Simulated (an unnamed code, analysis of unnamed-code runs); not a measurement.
# Moving an added hole between O sites in Li5SbO5 (C2/m)

Aim: the energy barrier that a trapped hole meets when it moves from one O atom to another one nearby in Li5SbO5 (C2/m). The model is a cell of 88 host atoms.

Calculated with the unnamed code; plane-wave PAW DFT, PBEsol+U; relaxation of all atoms of a supercell at fixed charge in a uniform background; PAW set soft_1.

Most raw output is cut from this account.

## (1) Set-up

The cell holds 88 atoms: 40 Li, 8 Sb and 40 O. Its edges and angles: a = 10.475 Å, b = 10.475 Å, c = 11.598 Å, α = 107.4°, β = 107.4°, γ = 45.2°. It derives from Li5SbO5 (space group C2/m). Nearest the centre at fractional (0.576, 0.576, 0.286): Li67 at 1.25 Å, Li68 at 1.39 Å, O73 at 1.49 Å, O76 at 1.49 Å, Li25 at 2.57 Å, Li47 at 2.57 Å, Li49 at 2.58 Å, Li27 at 2.58 Å.

Hubbard terms: O p 7.0 eV. They were chosen, not fitted, to curb self-interaction in the shells named, the trial site's among them. The two sites are O73 and O76. The cell's shortest repeat is 8.1 Å.

## (2) The cell without the carrier

The neutral cell is relaxed first, from small random displacements, so that bond lengths and moments with the carrier can be set beside those of a relaxed cell without it.

File neutral.relax/input.yaml:

```yaml
crystal:
  lattice:
    - [9.66988328, -4.02806363, -0.00432597]
    - [9.66988328, 4.02806363, -0.00432597]
    - [-3.76088985, 0.0, 10.97124314]
  atoms:
    - { symbol: Li, position: [0.144155, 0.144155, 0.328552] }
    - { symbol: Li, position: [0.0, 0.0, 0.25] }
    - { symbol: Li, position: [0.344286, 0.344286, 0.430021] }
    - { symbol: Li, position: [0.155714, 0.155714, 0.069979] }
    - { symbol: Li, position: [0.355845, 0.355845, 0.171448] }
    - { symbol: Sb, position: [0.0, 0.0, 0.0] }
    - { symbol: O, position: [0.072526, 0.072526, 0.412908] }
    - { symbol: O, position: [0.25, 0.25, 0.0] }
[... 76 atom lines left out ...]
    - { symbol: O, position: [0.75, 0.75, 0.5] }
    - { symbol: O, position: [0.921046, 0.921046, 0.840732] }
    - { symbol: O, position: [0.578954, 0.578954, 0.659268] }
    - { symbol: O, position: [0.927474, 0.927474, 0.587092] }
basis:
  ecutwfc: 420
  xc_grid: 2
hamiltonian:
  xc: pbesol
  hubbard:
    sites: [{ species: O, l: p, u_eff: 7.0 }]
    projectors: ortho-atomic
  pseudopotentials: { kind: paw, paw: { folder: soft_1 }, xc_functional: pbe }
kpoints:
  mp_grid: { grid: [1, 1, 1] }
scf:
  occupations: { method: fermi_dirac, width: 0.01 }
  max_iter: 120
  lower_state_search: "off"
output:
  forces: true
relax:
  f_tol: 0.02
  max_steps: 70
  random_displacement: { amplitude: 0.04, seed: 5163 }
checkpoint:
  write: "../neutral.relax.run"
  compress: false
  write_wavefunctions: true
  write_every: 100000
```

Run with:

```sh
$ dft run input.yaml --threads 8 --pin off --max-ram 18841MiB --backend cpu --events-out ev --progress --plain --runs-dir out
```

It took 16 s on 8 threads of Arm Neoverse V2, shared host; peak memory 1.3 GiB.

The largest displacement from an ideal site is 0.080 Å.

## (3) The hole on the first site

The nearest neighbour or neighbours of the site start displaced and the site's starting moment is changed by the carrier's spin, since a carrier doesn't trap itself in the undistorted lattice.

File A.relax/input.yaml:

```yaml
crystal:
  lattice:
    - [9.66988328, -4.02806363, -0.00432597]
    - [9.66988328, 4.02806363, -0.00432597]
    - [-3.76088985, 0.0, 10.97124314]
  atoms:
    - { symbol: Li, position: [0.139462, 0.140258, 0.325974] }
    - { symbol: Li, position: [-0.000319, 0.000136, 0.250226] }
    - { symbol: Li, position: [0.345203, 0.346159, 0.43219] }
    - { symbol: Li, position: [0.153987, 0.154662, 0.068098] }
    - { symbol: Li, position: [0.359688, 0.360593, 0.174303] }
    - { symbol: Sb, position: [-0.000394, 0.000425, 0.000167] }
    - { symbol: O, position: [0.070806, 0.071691, 0.414166] }
    - { symbol: O, position: [0.249576, 0.250356, 8.8e-05] }
[... 76 atom lines left out ...]
    - { symbol: O, position: [0.749569, 0.750333, 0.500014] }
    - { symbol: O, position: [0.921223, 0.922548, 0.844149] }
    - { symbol: O, position: [0.57801, 0.578253, 0.656191] }
    - { symbol: O, position: [0.928465, 0.929097, 0.586173] }
total_charge: 1
basis:
  ecutwfc: 420
  xc_grid: 2
hamiltonian:
  xc: pbesol
  hubbard:
    sites: [{ species: O, l: p, u_eff: 7.0 }]
    projectors: ortho-atomic
  pseudopotentials: { kind: paw, paw: { folder: soft_1 }, xc_functional: pbe }
kpoints:
  mp_grid: { grid: [1, 1, 1] }
magnetization:
  spin_polarized: true
  initial_magnetization: 1
  spin_locking: { lock_magnetization: hard }
scf:
  occupations: { method: fermi_dirac, width: 0.01 }
  max_iter: 120
  lower_state_search: "off"
output:
  forces: true
relax:
  f_tol: 0.015
  max_steps: 70
  escape_saddle: false
checkpoint:
  write: "../A.relax.run"
  compress: false
  write_wavefunctions: true
  write_every: 100000
```

Wall time 58 s (8 threads); peak memory 2 GiB; 7.2 min of CPU time.

The steps of the relaxation:

| step | energy less that of the first step (eV) | largest force component (eV/Å) |
| --- | --- | --- |
| 1 | 0.0000 | 2.7107 |
| 2 | -0.3874 | 0.6456 |
| 3 | -0.4735 | 0.1652 |
| 4 | -0.4961 | 0.2032 |
| 5 | -0.5033 | 0.0969 |
| 6 | -0.4828 | 0.5227 |
| 7 | -0.5083 | 0.0548 |
| 8 | -0.5088 | 0.0386 |
| 9 | -0.5092 | 0.0100 |
| 10 | -0.5092 | 0.0100 |

Relaxation step 6 was tried and not accepted.

The atoms that moved most (Å):

| atom | dx | dy | dz | length |
| --- | --- | --- | --- | --- |
| Li79 | -0.129 | 0.000 | 0.077 | 0.150 |
| O63 | 0.113 | 0.034 | -0.043 | 0.126 |
| O41 | 0.110 | -0.034 | -0.046 | 0.124 |
| O73 | 0.098 | 0.000 | -0.039 | 0.105 |
| Li59 | -0.074 | -0.035 | 0.041 | 0.091 |
| Li37 | -0.074 | 0.034 | 0.040 | 0.090 |
| Li15 | 0.029 | 0.000 | 0.075 | 0.081 |
| Li3 | -0.070 | 0.000 | 0.016 | 0.071 |

The moves above count from the input, in which the site's nearest neighbours were already displaced; the distances below compare with the cell without the carrier.

Distances from O73 without and with the hole:

| atom | without (Å) | with (Å) |
| --- | --- | --- |
| Li67 | 1.92 | 1.98 |
| Sb83 | 1.95 | 2.15 |
| Li68 | 1.95 | 2.06 |
| Li81 | 1.98 | 2.07 |
| Li47 | 2.06 | 2.27 |
| Li25 | 2.06 | 2.27 |

The largest changes of the moments are 0.78 μB on O73, 0.01 μB on O63 and 0.01 μB on O41. The largest part sits on the chosen site.

## (4) The hole on the second site

The same start is made on the second site, to get the end of the hop.

File B.relax/input.yaml:

```yaml
crystal:
  lattice:
    - [9.66988328, -4.02806363, -0.00432597]
    - [9.66988328, 4.02806363, -0.00432597]
    - [-3.76088985, 0.0, 10.97124314]
  atoms:
    - { symbol: Li, position: [0.139462, 0.140258, 0.325974] }
    - { symbol: Li, position: [-0.000319, 0.000136, 0.250226] }
[... 22 atom lines left out ...]
    - { symbol: Li, position: [0.345294, 0.846097, 0.432237] }
[... 21 atom lines left out ...]
    - { symbol: Li, position: [0.845297, 0.346076, 0.432075] }
[... 19 atom lines left out ...]
    - { symbol: Li, position: [0.644447, 0.645356, 0.339038] }
    - { symbol: Li, position: [0.493923, 0.495036, 0.256634] }
[... 4 atom lines left out ...]
    - { symbol: O, position: [0.570912, 0.571588, 0.414154] }
[... 2 atom lines left out ...]
    - { symbol: O, position: [0.577469, 0.578822, 0.156209], spin: 1.0 }
[... 11 atom lines left out ...]
    - { symbol: O, position: [0.928465, 0.929097, 0.586173] }
total_charge: 1
basis:
  ecutwfc: 420
  xc_grid: 2
hamiltonian:
  xc: pbesol
  hubbard:
    sites: [{ species: O, l: p, u_eff: 7.0 }]
    projectors: ortho-atomic
  pseudopotentials: { kind: paw, paw: { folder: soft_1 }, xc_functional: pbe }
kpoints:
  mp_grid: { grid: [1, 1, 1] }
magnetization:
  spin_polarized: true
  initial_magnetization: 1
  spin_locking: { lock_magnetization: hard }
scf:
  occupations: { method: fermi_dirac, width: 0.01 }
  max_iter: 120
  lower_state_search: "off"
output:
  forces: true
relax:
  f_tol: 0.015
  max_steps: 70
  escape_saddle: false
checkpoint:
  write: "../B.relax.run"
  compress: false
  write_wavefunctions: true
  write_every: 100000
```

Wall time 67 s (8 threads); peak memory 2 GiB.

Distances from O76 without and with the hole:

| atom | without (Å) | with (Å) |
| --- | --- | --- |
| Li67 | 1.94 | 2.07 |
| Sb72 | 1.94 | 2.14 |
| Li70 | 2.05 | 2.13 |
| Li27 | 2.10 | 2.34 |
| Li49 | 2.10 | 2.34 |
| Li68 | 2.13 | 2.36 |

The largest changes of the moments are 0.81 μB on O76, 0.01 μB on O52 and 0.01 μB on O30. The largest part sits on the chosen site.

## (5) Points on the line between the two structures

All atoms move on the straight line between the two relaxed structures, 3.02 amu^1/2 Å long in mass-weighted terms. Each point starts from the state of the point before, once from either end, so that both localised states can be followed; the midpoint is also started with the carrier shared.

File A.x0500/input.yaml:

```yaml
crystal:
  lattice:
    - [9.66988328, -4.02806363, -0.00432597]
    - [9.66988328, 4.02806363, -0.00432597]
    - [-3.76088985, 0.0, 10.97124314]
  atoms:
    - { symbol: Li, position: [0.140326, 0.141107, 0.32747] }
    - { symbol: Li, position: [-0.000883, -0.000168, 0.250669] }
[... 44 atom lines left out ...]
    - { symbol: Li, position: [0.859743, 0.333939, 0.434011] }
[... 5 atom lines left out ...]
    - { symbol: O, position: [0.922731, 0.418614, 0.344401] }
[... 13 atom lines left out ...]
    - { symbol: Li, position: [0.646259, 0.647078, 0.330932] }
    - { symbol: Li, position: [0.493862, 0.494781, 0.249349] }
[... 4 atom lines left out ...]
    - { symbol: O, position: [0.572452, 0.573205, 0.411961], spin: 1.0 }
[... 2 atom lines left out ...]
    - { symbol: O, position: [0.579541, 0.580534, 0.158778] }
[... 11 atom lines left out ...]
    - { symbol: O, position: [0.928562, 0.929321, 0.58565] }
total_charge: 1
basis:
  ecutwfc: 420
  xc_grid: 2
hamiltonian:
  xc: pbesol
  hubbard:
    sites: [{ species: O, l: p, u_eff: 7.0 }]
    projectors: ortho-atomic
  pseudopotentials: { kind: paw, paw: { folder: soft_1 }, xc_functional: pbe }
kpoints:
  mp_grid: { grid: [1, 1, 1] }
magnetization:
  spin_polarized: true
  initial_magnetization: 1
  spin_locking: { lock_magnetization: hard }
scf:
  occupations: { method: fermi_dirac, width: 0.01 }
  max_iter: 120
  lower_state_search: "off"
output:
  forces: true
  eigenvalues: true
  eigenstates: { localisation: true }
  write_density: true
  write_potential: true
  volumetric_format: npy
checkpoint:
  read: "../A.x0375.run"
  write: "../A.x0500.run"
  compress: false
  write_wavefunctions: true
  write_every: 100000
```

Elapsed: 12 s, on 8 threads; peak memory 1.9 GiB; 92 s of CPU time.

States next to the filling edge at the first k-point, on the run's own zero (eigenstates.tsv). The participation number counts the atoms that a state is spread over, of 88; bands count from 0.

| spin | band | energy (eV) | occupation | participation | largest share on | share |
| --- | --- | --- | --- | --- | --- | --- |
| down | 233 | 2.916 | 1.00 | 13.3 | O74 | 0.12 |
| down | 234 | 2.929 | 1.00 | 10.5 | O52 | 0.16 |
| down | 235 | 2.951 | 1.00 | 21.4 | O10 | 0.12 |
| down | 236 | 3.261 | 1.00 | 3.2 | O76 | 0.55 |
| down | 237 | 3.361 | 1.00 | 3.7 | O76 | 0.50 |
| down | 238 | 3.533 | 1.00 | 3.0 | O76 | 0.56 |
| down | 239 | 4.955 | 0.00 | 1.7 | O73 | 0.76 |
| down | 240 | 7.896 | 0.00 | 15.8 | Sb83 | 0.17 |
| down | 241 | 8.607 | 0.00 | 21.9 | Sb39 | 0.12 |
| down | 242 | 9.050 | 0.00 | 22.8 | Sb28 | 0.11 |
| down | 243 | 9.300 | 0.00 | 19.0 | Sb6 | 0.13 |
| up | 234 | 2.916 | 1.00 | 13.3 | O74 | 0.12 |
| up | 235 | 2.929 | 1.00 | 10.5 | O52 | 0.16 |
| up | 236 | 2.948 | 1.00 | 21.3 | O10 | 0.12 |
| up | 237 | 3.253 | 1.00 | 3.2 | O76 | 0.55 |
| up | 238 | 3.358 | 1.00 | 3.7 | O76 | 0.50 |
| up | 239 | 3.514 | 1.00 | 3.0 | O76 | 0.55 |
| up | 240 | 7.845 | 0.00 | 14.9 | Sb83 | 0.18 |
| up | 241 | 8.596 | 0.00 | 21.8 | Sb39 | 0.12 |
| up | 242 | 9.047 | 0.00 | 22.7 | Sb28 | 0.11 |
| up | 243 | 9.299 | 0.00 | 19.0 | Sb6 | 0.13 |
| up | 244 | 9.988 | 0.00 | 24.4 | Li68 | 0.10 |

Under PBEsol+U (7 eV) at the zone centre alone, the highest filled state is spin down, spread over 3 of 88 atoms, and the lowest empty one, 1.42 eV above it, is spin down, spread over 2 of 88 atoms.

The largest moments in the atoms' spheres: O73 0.76, O63 0.02, O41 0.02, O31 0.01, O53 0.01, O87 0.00 μB.

Spin density in the ac plane at fractional y = 0.576, through the centre, with atoms of O within 0.45 Å of it.

Ten even steps from '0' (-0.09 × 1e-1 e/Å³) to '9' (5.97 × 1e-1 e/Å³), each cell a mean:
```
00000000000000000000000000000
00000000000000000000000000000
00000000000000000000000000000
00000000000000000000000000000
00000000000000000000000000000
00000000000000000000000000000
00000000000000000000000000000
00000000000000000000000000000
00000000000000000000000000000
00000000000000000000000000000
00000000000000000000000000000
00000000000000000000000000000
00000000000000000000000000000
00000000000000039820000000000
00000000000000147300000000000
00000000000000000000000000000
00000000000000000000000000000
00000000000000000000000000000
00000000000000000000000000000
00000000000000000000000000000
00000000000000000000000000000
00000000000000000000000000000
00000000000000000000000000000
00000000000000000000000000000
```
Columns run along a (10.5 Å), rows up along c (11.6 Å). Atoms in or near the plane, at fractional coordinates: O at (0.07, 0.41), O at (0.08, 0.16), O at (0.07, 0.91), O at (0.07, 0.66), O at (0.57, 0.41), O at (0.58, 0.16), O at (0.57, 0.91), O at (0.58, 0.65).

(Part 1 of 2 ends here.)

[Logs are printed without paths, hosts, clocks, repeated set-up lines and the standing remarks that a program may print on its own settings, such as how far it seeks lower states.]

[Hosts, paths, dates, database ids (printed as entryN), source tags and the programs' standing remarks are cut or masked in the printed files.]
